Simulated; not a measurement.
# BP (F-43m): modes against uniaxial strain along [001], part 2 of 3

Wanted: the shifts of the zone-centre modes of BP (F-43m) with strain.

DFT PBE, scalar-relativistic, plane waves, PAW; PAW set soft_1.

So far. Step 3 (Tight relaxation): The forces vanish by symmetry and the pressure is 0.008 GPa, within the tolerances set. The cell now holds 11.76 Å³/atom.

## 4. Zone-centre response at rest

The modes at rest are the reference of the series, and the response to a field gives the dielectric tensor and the Born charges.

Input file input.yaml:

```yaml
crystal:
  lattice:
    - [0.0, 2.2741054671, 2.2741054671]
    - [2.2741054671, 0.0, 2.2741054671]
    - [2.2741054671, 2.2741054671, 0.0]
  atoms:
    - { symbol: B, position: [0.0, 0.0, 0.0] }
    - { symbol: P, position: [0.75, 0.75, 0.75] }
kpoints:
  mp_grid: { grid: [12, 12, 12] }
hamiltonian:
  xc: pbe
  pseudopotentials: { kind: paw, paw: { folder: soft_1 } }
scf:
  occupations: { method: fixed }
output:
  eigenvalues: true
phonons:
  method: dfpt
  dielectric: true
  rigid_motions: translations
```

On the command line:

```console
dft run input.yaml --threads 4 --pin off --max-ram 10240MiB --backend cpu --events-out ev --progress --plain --runs-dir out
```

Numbers of over 12 decimals in the logs are rounded to 6 here.

What it wrote:

```text
[...]
Crystal: 2 atoms, lattice volume = 23.521 Å³
Basis set: ecut = 420 eV, 459 PW (Γ), exchange–correlation on 48×48×48 points (8 copies of the dense FFT grid, shifted against one another)
Bands: 8, of which v1, the nominal top of the filled ones, is band 4 counted from 1 (3 counted from 0)
Symmetry: 24 space group operations
k-points: 280 of 1728 (irreducible under 4 space group operations, time reversal used)
[...]
SCF iter   1: F=—  HF=-913.143493 eV  |F-HF|=—  |Δ(HF+E_count)|=         —  Δρ=9.03e-2  dr2=2.16e0  ethr=3.10e-3  ⟨swp⟩=5.0  Hψ=16270  notcnv=0  defer=531
[...]
SCF iter   8: F=-912.448315 eV  HF=-912.448315 eV  |F-HF|=2.27e-13  |Δ(HF+E_count)|=  1.80e-10  Δρ=5.53e-8  dr2=6.76e-13  ethr=1.25e-12  ⟨swp⟩=9.4  Hψ=16542  notcnv=0
SCF 1 converged in 8 iterations: F = -912.448315 eV  dr2 = 6.76e-13
[...]
NSCF: frozen V_eff on 1 k-points
DFPT response loops at Γ: preconditioner auto → none (the input reference at scf.mixing.eps_inf says where Resta's filter doesn't serve); β = 0.50; Broyden in place of MSR1
── the response to a field inside a basis, on 12×12×12 k-points: an SCF that follows is theirs, and a resumed run solves both again ──
Bands: 5, of which v1, the nominal top of the filled ones, is band 4 counted from 1 (3 counted from 0)
k-points: 182 of 1728 (irreducible under 6 space group operations, time reversal used)
[...]
Eigensolver: Dense (182 Hₖ)
SCF iter   1: F=—  HF=-912.448326 eV  |F-HF|=—  |Δ(HF+E_count)|=         —  Δρ=9.91e-5  dr2=3.01e-7  ethr=1.00e-1
[...]
SCF iter   2: F=-912.448328 eV  HF=-912.448327 eV  |F-HF|=3.53e-7  |Δ(HF+E_count)|=   1.02e-6  Δρ=5.09e-5  dr2=8.19e-8  ethr=3.77e-9
SCF 1 converged in 2 iterations: F = -912.448328 eV  dr2 = 8.19e-8
[...]
SCF converged after 8 iterations
Free energy (F): -912.448315 eV
[...]
Internal energy: -912.448315 eV  (E = F + TS)
E sigma→0 (E₀):  -912.448315 eV
Fermi energy:    9.151895 eV
[...]
--- Band table (eV; the first three rows and the last of 280) ---
[...]
--- Phonons (Γ-DFPT): 2 representative perturbations + reference, on 280 of 1728 k-points (Σ response iterations 6) ---
  k mesh reduced under 4 symmetry operations, with k and −k counted as one. Each operation leaves every solved perturbation unchanged. A smaller set is not considered because the run solves the response to a homogeneous field
  ASR residual: 3.014e-5 → 0.000e0 eV/Å²; symmetrization residual: 1.598e-7 eV/Å²
  ASR residual per site (eV/Å²): 3.01e-5 1.63e-5
  Γ frequencies (cm⁻¹): 0.00 0.00 0.00 799.59 799.59 799.59
  ε∞ (high-frequency dielectric tensor):
        9.157483     0.000000     0.000000
        0.000000     9.157483     0.000000
        0.000000     0.000000     9.157483
  ε⁰ (static dielectric tensor: ions relaxed, cell fixed):
        9.256819     0.000000     0.000000
        0.000000     9.256819     0.000000
        0.000000     0.000000     9.256819
  ε⁰ − ε∞ (ionic part):
        0.099337    -0.000000     0.000000
       -0.000000     0.099337    -0.000000
        0.000000    -0.000000     0.099337
  softest optical mode at Γ: 799.59 cm⁻¹; the repairs (sum rule, projections) moved no ω² at Γ by more than (0.88 cm⁻¹)²
  Born effective charges Z* (e; rows j = field, columns β = displacement):
    site 0:
        -0.49323    0.00000   -0.00000
         0.00000   -0.49323   -0.00000
         0.00000    0.00000   -0.49323
    site 1:
         0.49323   -0.00000    0.00000
        -0.00000    0.49323    0.00000
        -0.00000   -0.00000    0.49323
  Z* charge neutrality: 7.401e-5 e pre-enforcement
  solved inside a basis spanned on kpoints, on 12×12×12 k-points, its susceptibility summed on 16×16×16: ε∞ is read to err by 2.6e-2, Z* by 5.4e-3 e (field_mesh: kpoints solves on kpoints); Z* is corrected for what the basis lacks
  optical modes at Γ without the LO–TO term, one row a degenerate level:
      ω (cm⁻¹)  modes    IR ((D/Å)²/amu)
        799.59      3             2.1012
  optical modes at Γ + LO–TO along q̂ = [1.0000, 0.0000, 0.0000]:
      ω (cm⁻¹)  modes    IR ((D/Å)²/amu)
        799.59      2             1.4008
        803.91      1             0.7004
  optical modes at Γ + LO–TO along q̂ = [0.0000, 1.0000, 0.0000]:
      ω (cm⁻¹)  modes    IR ((D/Å)²/amu)
        799.59      2             1.4008
        803.91      1             0.7004
  optical modes at Γ + LO–TO along q̂ = [0.0000, 0.0000, 1.0000]:
      ω (cm⁻¹)  modes    IR ((D/Å)²/amu)
        799.59      2             1.4008
        803.91      1             0.7004
```

Wall time 9 s (4 threads of Arm Neoverse V2, shared host); peak memory 0.52 GiB; 33 s of CPU time.

In the SCF lines HF is the Harris–Foulkes energy and dr2 the Hartree energy of the density residual, in eV; the loop may stop once dr2 is under the threshold and the program's other checks hold. Hψ counts applications of the Hamiltonian.

Numbers from this step:

```
sum-rule residual before enforcement                    : 3.01e-5 eV/Å²
miss of the charge sum rule                             : 7.40e-5 e
estimated error of the dielectric tensor                : 0.02581
estimated error of the Born charges                     : 0.005442 e
point group                                             : -43m
highest optical mode at the zone centre (no LO-TO term) : 799.6 cm⁻¹
lowest optical zone-centre mode                         : 799.6 cm⁻¹
mean high-frequency dielectric constant                 : 9.158
largest Born charge (third of the trace)                : -0.4932 e
mean static dielectric constant                         : 9.257
top of the zone-centre spectrum with the field          : 803.9 cm⁻¹
```

Without the LO-TO term. Patterns of degenerate modes are one choice out of their space. Modes at Γ, with each element's share of the kinetic energy:

```csv
mode,frequency (cm⁻¹),symmetry,B %,P %
1,0.0,acoustic,26,74
2,0.0,acoustic,26,74
3,0.0,acoustic,26,74
4,799.6,T2,74,26
5,799.6,T2,74,26
6,799.6,T2,74,26
```

Displacements in mode 4 (799.6 cm⁻¹), the largest set to 1:
```
B1   0.00  1.00  0.17
P2   0.00 -0.35 -0.06
```

Optical modes at the zone centre, without and with the macroscopic field of the longitudinal modes; each column is sorted by frequency, so a row need not hold one and the same mode. Modes with and without the field, by row:

```csv
rank among optical modes,no field (cm⁻¹),"q along (1, 0, 0) (cm⁻¹)"
1,799.6,799.6
2,799.6,799.6
3,799.6,803.9
```

Born charge (rows field, columns displacement) (e), principal values of the symmetric part by kind of site:

```csv
atom,atoms with these values,low,middle,high,mean
B1,1,-0.4932,-0.4932,-0.4932,-0.4932
P2,1,0.4932,0.4932,0.4932,0.4932
```

In full for P2:

```
0.4932 0.0000 0.0000
0.0000 0.4932 0.0000
0.0000 0.0000 0.4932
```

High-frequency dielectric tensor:

```
9.16 0.00 0.00
0.00 9.16 0.00
0.00 0.00 9.16
```

Static dielectric tensor (ions relaxed, fixed cell):

```
9.26 0.00 0.00
0.00 9.26 0.00
0.00 0.00 9.26
```

Transverse modes. Infrared lines, with heights relative to the strongest:

```csv
position (cm⁻¹),label,relative intensity
800,T2,100
```

Before it was imposed, the acoustic sum rule was missed by 3.0e-5 eV/Å² and the charge sum rule by 7.4e-5 e. Small misses are needed for a sound result but don't prove that mesh and cutoff are converged. The lowest optical mode is real, 800 cm⁻¹.

## 5. Relaxation of a member: uniaxial strain of +4 % along [001]

The cell takes a uniaxial strain of +4 % along [001]. The strained length and the angles are held, while the rest of the cell and the atoms relax.

Input file input.yaml:

```yaml
crystal:
  lattice:
    - [0.0, 2.2633208793, 2.3650696859]
    - [2.2633208793, 0.0, 2.3650696859]
    - [2.2633208793, 2.2633208793, 0.0]
  atoms:
    - { symbol: B, position: [0.0, 0.0, 0.0] }
    - { symbol: P, position: [0.75, 0.75, 0.75] }
  conventional_axes: [[-1, 1, 1], [1, -1, 1], [1, 1, -1]]
kpoints:
  mp_grid: { grid: [12, 12, 12] }
hamiltonian:
  xc: pbe
  pseudopotentials: { kind: paw, paw: { folder: soft_1 } }
scf:
  occupations: { method: gaussian, width: 0.02 }
output:
  forces: true
  stress: true
  eigenvalues: true
relax:
  adjacent_minimum: "off"
  f_tol: 0.001
  max_steps: 60
  cell: { stress_tol: 0.01, fix: [c, angles] }
```

What it wrote:

```text
[...]
Crystal: 2 atoms, lattice volume = 24.231 Å³
Basis set: ecut = 420 eV, 491 PW (Γ), exchange–correlation on 48×48×48 points (8 copies of the dense FFT grid, shifted against one another)
Bands: 8, of which v1, the nominal top of the filled ones, is band 4 counted from 1 (3 counted from 0)
Symmetry: 8 space group operations
[...]
k-points: 163 of 1728 (time reversal used)
[...]
P = ⅓ Tr σ = -4.1647 GPa (-41.647 kbar)
--- Band table (eV; the first three rows and the last of 163) ---
[...]
--- Relaxed structure (3 steps of the walk, 3 accepted, 1 SCFs on fresh bases) ---
[...]
cell:  # Å, volume = 24.1652 Å³
    - [0, 2.260260, 2.3650696859]
    - [2.260260, 0, 2.3650696859]
    - [2.260260, 2.260260, 0]
  atoms:
    - { symbol: B, position: [0, 0, 0] }
    - { symbol: P, position: [0.750000, 0.750000, 0.750000] }
[key lines of the parts left out:]
SCF converged after 6 iterations
Free energy (F): -912.411870 eV
Fermi energy:    9.422438 eV
```

It took 3.7 s on 4 threads; peak memory 0.34 GiB; 14 s of CPU time.

The steps of the relaxation:

```csv
step,energy less that of the first step (eV),largest force component (eV/Å),pressure (GPa),volume (Å³)
1,0.0000,0.0000,-4.56,24.23
2,-0.0001,0.0000,-4.28,24.18
3,-0.0001,0.0000,-4.16,24.17
4*,-0.0001,0.0000,-4.16,24.17
```

Relaxation steps marked * repeat the geometry before them on a plane-wave basis chosen anew for their cell, so energy and pressure can jump there.

The run keeps the 8 symmetry operations that it works with, so distortions that break them were not tested.

```csv
"conventional cell, symmetrised",before,after,change
a (Å),3.201,3.196,-0.1 %
b (Å),3.201,3.196,-0.1 %
c (Å),4.730,4.730,+0.0 %
volume (Å³/atom),12.12,12.08,-0.3 %
```

The relaxed structure:

```
B P
1.0
     0.00000    2.26026    2.36507
     2.26026    0.00000    2.36507
     2.26026    2.26026    0.00000
B P
1 1
Direct
  0.00000 0.00000 0.00000
  0.75000 0.75000 0.75000
```

Numbers from this step:

```
pressure          : -4.165 GPa
gap on the k-mesh : 0.9517 eV
volume per atom   : 12.08 Å³
```

The forces vanish by symmetry.

The cell shrank by 0.3 % in volume.

## 6. Modes of this member: uniaxial strain of +4 % along [001]

The zone-centre modes follow for uniaxial strain of +4 % along [001], with the response to a field.

input.yaml, the sections that differ from step 5:

```yaml
crystal:
  lattice:
    - [0.0, 2.2602598568, 2.3650696859]
    - [2.2602598568, 0.0, 2.3650696859]
    - [2.2602598568, 2.2602598568, 0.0]
  atoms:
    - { symbol: B, position: [0.0, 0.0, 0.0] }
    - { symbol: P, position: [0.75, 0.75, 0.75] }
scf:
  occupations: { method: fixed }
output:
  eigenvalues: true
phonons:
  method: dfpt
  dielectric: true
  rigid_motions: translations
# kpoints, hamiltonian: as in step 5
# relax: removed
```

What it wrote:

```text
[...]
Crystal: 2 atoms, lattice volume = 24.165 Å³
Basis set: ecut = 420 eV, 491 PW (Γ), exchange–correlation on 48×48×48 points (8 copies of the dense FFT grid, shifted against one another)
Bands: 8, of which v1, the nominal top of the filled ones, is band 4 counted from 1 (3 counted from 0)
Symmetry: 8 space group operations
k-points: 868 of 1728 (irreducible under 1 space group operation, time reversal used)
[...]
SCF iter   1: F=—  HF=-913.050632 eV  |F-HF|=—  |Δ(HF+E_count)|=         —  Δρ=8.61e-2  dr2=2.02e0  ethr=3.10e-3  ⟨swp⟩=5.1  Hψ=50434  notcnv=0  defer=1679
[...]
SCF iter   8: F=-912.411870 eV  HF=-912.411870 eV  |F-HF|=1.25e-12  |Δ(HF+E_count)|=  2.58e-10  Δρ=1.08e-7  dr2=3.12e-12  ethr=1.25e-12  ⟨swp⟩=9.7  Hψ=52433  notcnv=0
SCF 1 converged in 8 iterations: F = -912.411870 eV  dr2 = 3.12e-12
[...]
Bands: 5, of which v1, the nominal top of the filled ones, is band 4 counted from 1 (3 counted from 0)
k-points: 468 of 1728 (irreducible under 2 space group operations, time reversal used)
[...]
Eigensolver: Dense (468 Hₖ)
SCF iter   1: F=—  HF=-912.411926 eV  |F-HF|=—  |Δ(HF+E_count)|=         —  Δρ=9.74e-5  dr2=2.97e-7  ethr=1.00e-1
[...]
SCF iter   2: F=-912.411927 eV  HF=-912.411927 eV  |F-HF|=3.65e-7  |Δ(HF+E_count)|=   1.06e-6  Δρ=5.00e-5  dr2=8.12e-8  ethr=3.71e-9
SCF 1 converged in 2 iterations: F = -912.411927 eV  dr2 = 8.12e-8
[...]
SCF converged after 8 iterations
Free energy (F): -912.411870 eV
[...]
Internal energy: -912.411870 eV  (E = F + TS)
E sigma→0 (E₀):  -912.411870 eV
Fermi energy:    8.946751 eV
[...]
--- Band table (eV; the first three rows and the last of 868) ---
[...]
k mesh reduced under 1 symmetry operation, with k and −k counted as one. Each operation leaves every solved perturbation unchanged. A smaller set is not considered because the run solves the response to a homogeneous field
  ASR residual: 7.852e-5 → 0.000e0 eV/Å²; symmetrization residual: 3.624e-7 eV/Å²
  ASR residual per site (eV/Å²): 7.85e-5 3.73e-5
  Γ frequencies (cm⁻¹): 0.00 0.00 0.00 771.31 778.11 778.11
  ε∞ (high-frequency dielectric tensor):
        8.976921    -0.000000    -0.000000
       -0.000000     8.976921    -0.000000
       -0.000000    -0.000000     9.714750
  ε⁰ (static dielectric tensor: ions relaxed, cell fixed):
        9.051543    -0.000000    -0.000000
       -0.000000     9.051543    -0.000000
       -0.000000    -0.000000     9.768939
  ε⁰ − ε∞ (ionic part):
        0.074621    -0.000000     0.000000
       -0.000000     0.074621     0.000000
        0.000000     0.000000     0.054188
[...]
Born effective charges Z* (e; rows j = field, columns β = displacement):
    site 0:
        -0.42166    0.00000   -0.00000
         0.00000   -0.42166    0.00000
        -0.00000    0.00000   -0.35618
    site 1:
         0.42166   -0.00000    0.00000
        -0.00000    0.42166   -0.00000
         0.00000   -0.00000    0.35618
  Z* charge neutrality: 4.220e-4 e pre-enforcement
[...]
optical modes at Γ without the LO–TO term, one row a degenerate level:
      ω (cm⁻¹)  modes    IR ((D/Å)²/amu)
        771.31      1             0.3653
        778.11      2             1.0238
  optical modes at Γ + LO–TO along q̂ = [1.0000, 0.0000, 0.0000]:
      ω (cm⁻¹)  modes    IR ((D/Å)²/amu)
        771.31      1             0.3653
        778.11      1             0.5119
        781.34      1             0.5119
  optical modes at Γ + LO–TO along q̂ = [0.0000, 1.0000, 0.0000]:
      ω (cm⁻¹)  modes    IR ((D/Å)²/amu)
        771.31      1             0.3653
        778.11      1             0.5119
        781.34      1             0.5119
  optical modes at Γ + LO–TO along q̂ = [0.0000, 0.0000, 1.0000]:
      ω (cm⁻¹)  modes    IR ((D/Å)²/amu)
        773.46      1             0.3653
        778.11      2             1.0238
```

Wall time 28 s (4 threads); peak memory 1 GiB.

This step gave:

* sum-rule residual before enforcement: 7.85e-5 eV/Å²
* miss of the charge sum rule: 4.22e-4 e
* estimated error of the dielectric tensor: 0.02705
* estimated error of the Born charges: 0.005837 e
* point group: -42m
* highest optical mode at the zone centre (no LO-TO term): 778.1 cm⁻¹
* lowest optical zone-centre mode: 771.3 cm⁻¹
* mean high-frequency dielectric constant: 9.223
* largest Born charge (third of the trace): -0.3999 e
* mean static dielectric constant: 9.291
* top of the zone-centre spectrum with the field: 781.3 cm⁻¹

Without the LO-TO term. Patterns of degenerate modes are one choice out of their space. The modes at Γ (shares of kinetic energy by element, %):

```csv
mode,frequency (cm⁻¹),symmetry,B %,P %
1,0.0,acoustic,26,74
2,0.0,acoustic,26,74
3,0.0,acoustic,26,74
4,771.3,B2,74,26
5,778.1,E,74,26
6,778.1,E,74,26
```

Transverse modes. Lines of the infrared spectrum (strongest = 100):

```csv
position (cm⁻¹),label,relative intensity
771,B2,36
778,E,100
```

Without the LO-TO term the lowest optical mode is real, 771 cm⁻¹, and the highest lies at 778.1 cm⁻¹.

For the highest optical mode at the zone centre (no LO-TO term), step 4 gave 800 cm⁻¹; this run, with strain 4 %, gives 778 cm⁻¹ (-3 %).

## 7. Relaxation of a member: uniaxial strain of -4 % along [001]

The cell takes a uniaxial strain of -4 % along [001]. The strained length and the angles are held, while the rest of the cell and the atoms relax.

Input file input.yaml:

```yaml
crystal:
  lattice:
    - [0.0, 2.2875446927, 2.1831412483]
    - [2.2875446927, 0.0, 2.1831412483]
    - [2.2875446927, 2.2875446927, 0.0]
  atoms:
    - { symbol: B, position: [0.0, 0.0, 0.0] }
    - { symbol: P, position: [0.75, 0.75, 0.75] }
  conventional_axes: [[-1, 1, 1], [1, -1, 1], [1, 1, -1]]
kpoints:
  mp_grid: { grid: [12, 12, 12] }
hamiltonian:
  xc: pbe
  pseudopotentials: { kind: paw, paw: { folder: soft_1 } }
scf:
  occupations: { method: gaussian, width: 0.02 }
output:
  forces: true
  stress: true
  eigenvalues: true
relax:
  adjacent_minimum: "off"
  f_tol: 0.001
  max_steps: 60
  cell: { stress_tol: 0.01, fix: [c, angles] }
```

What it wrote:

```text
[...]
Crystal: 2 atoms, lattice volume = 22.848 Å³
Basis set: ecut = 420 eV, 443 PW (Γ), exchange–correlation on 48×48×48 points (8 copies of the dense FFT grid, shifted against one another)
Bands: 8, of which v1, the nominal top of the filled ones, is band 4 counted from 1 (3 counted from 0)
Symmetry: 8 space group operations
[...]
k-points: 163 of 1728 (time reversal used)
[...]
P = ⅓ Tr σ = 4.1363 GPa (41.363 kbar)
--- Band table (eV; the first three rows and the last of 163) ---
[...]
--- Relaxed structure (3 steps of the walk, 3 accepted, 1 SCFs on fresh bases) ---
[...]
cell:  # Å, volume = 22.9496 Å³
    - [0, 2.292616, 2.1831412483]
    - [2.292616, 0, 2.1831412483]
    - [2.292616, 2.292616, 0]
  atoms:
    - { symbol: B, position: [0.0, 0.0, 0.0] }
    - { symbol: P, position: [0.75, 0.75, 0.75] }
[key lines of the parts left out:]
SCF converged after 5 iterations
Free energy (F): -912.411327 eV
Fermi energy:    10.042051 eV
```

The job ended after 3.6 s (4 threads; peak memory 0.33 GiB; 13 s of CPU time).

Step by step:

```csv
step,energy less that of the first step (eV),largest force component (eV/Å),pressure (GPa),volume (Å³)
1,0.0000,0.0000,4.93,22.85
2,-0.0002,0.0000,4.45,22.91
3,-0.0003,0.0000,4.13,22.95
4*,-0.0003,0.0000,4.14,22.95
```

Relaxation steps marked * repeat the geometry before them on a plane-wave basis chosen anew for their cell, so energy and pressure can jump there.

Forces are held to the 8 operations that the run works with; a distortion that breaks them can't arise in this run.

```csv
"conventional cell, symmetrised",before,after,change
a (Å),3.235,3.242,+0.2 %
b (Å),3.235,3.242,+0.2 %
c (Å),4.366,4.366,-0.0 %
volume (Å³/atom),11.42,11.47,+0.4 %
```

Final coordinates:

```cif
data_structure
_symmetry_space_group_name_H-M 'P 1'
_symmetry_Int_Tables_number 1
_cell_length_a 3.1658
_cell_length_b 3.1658
_cell_length_c 3.2422
_cell_angle_alpha 59.198
_cell_angle_beta 59.198
_cell_angle_gamma 61.604
_cell_volume 22.95
loop_
_atom_site_label
_atom_site_type_symbol
_atom_site_fract_x
_atom_site_fract_y
_atom_site_fract_z
_atom_site_occupancy
B1 B 0.00000 0.00000 0.00000 1
P2 P 0.75000 0.75000 0.75000 1
```

Numbers from this step:

| Property | Result |
| --- | --- |
| pressure | 4.136 GPa |
| gap on the k-mesh | 0.4871 eV |
| volume per atom | 11.47 Å³ |

The forces vanish by symmetry.

[end of part 2 of 3]

[Logs are printed without paths, hosts, clocks, repeated set-up lines and the standing remarks that a program may print on its own settings, such as how far it seeks lower states.]

[Hosts, paths, dates, database ids (printed as entryN), source tags and the programs' standing remarks are cut or masked in the printed files.]
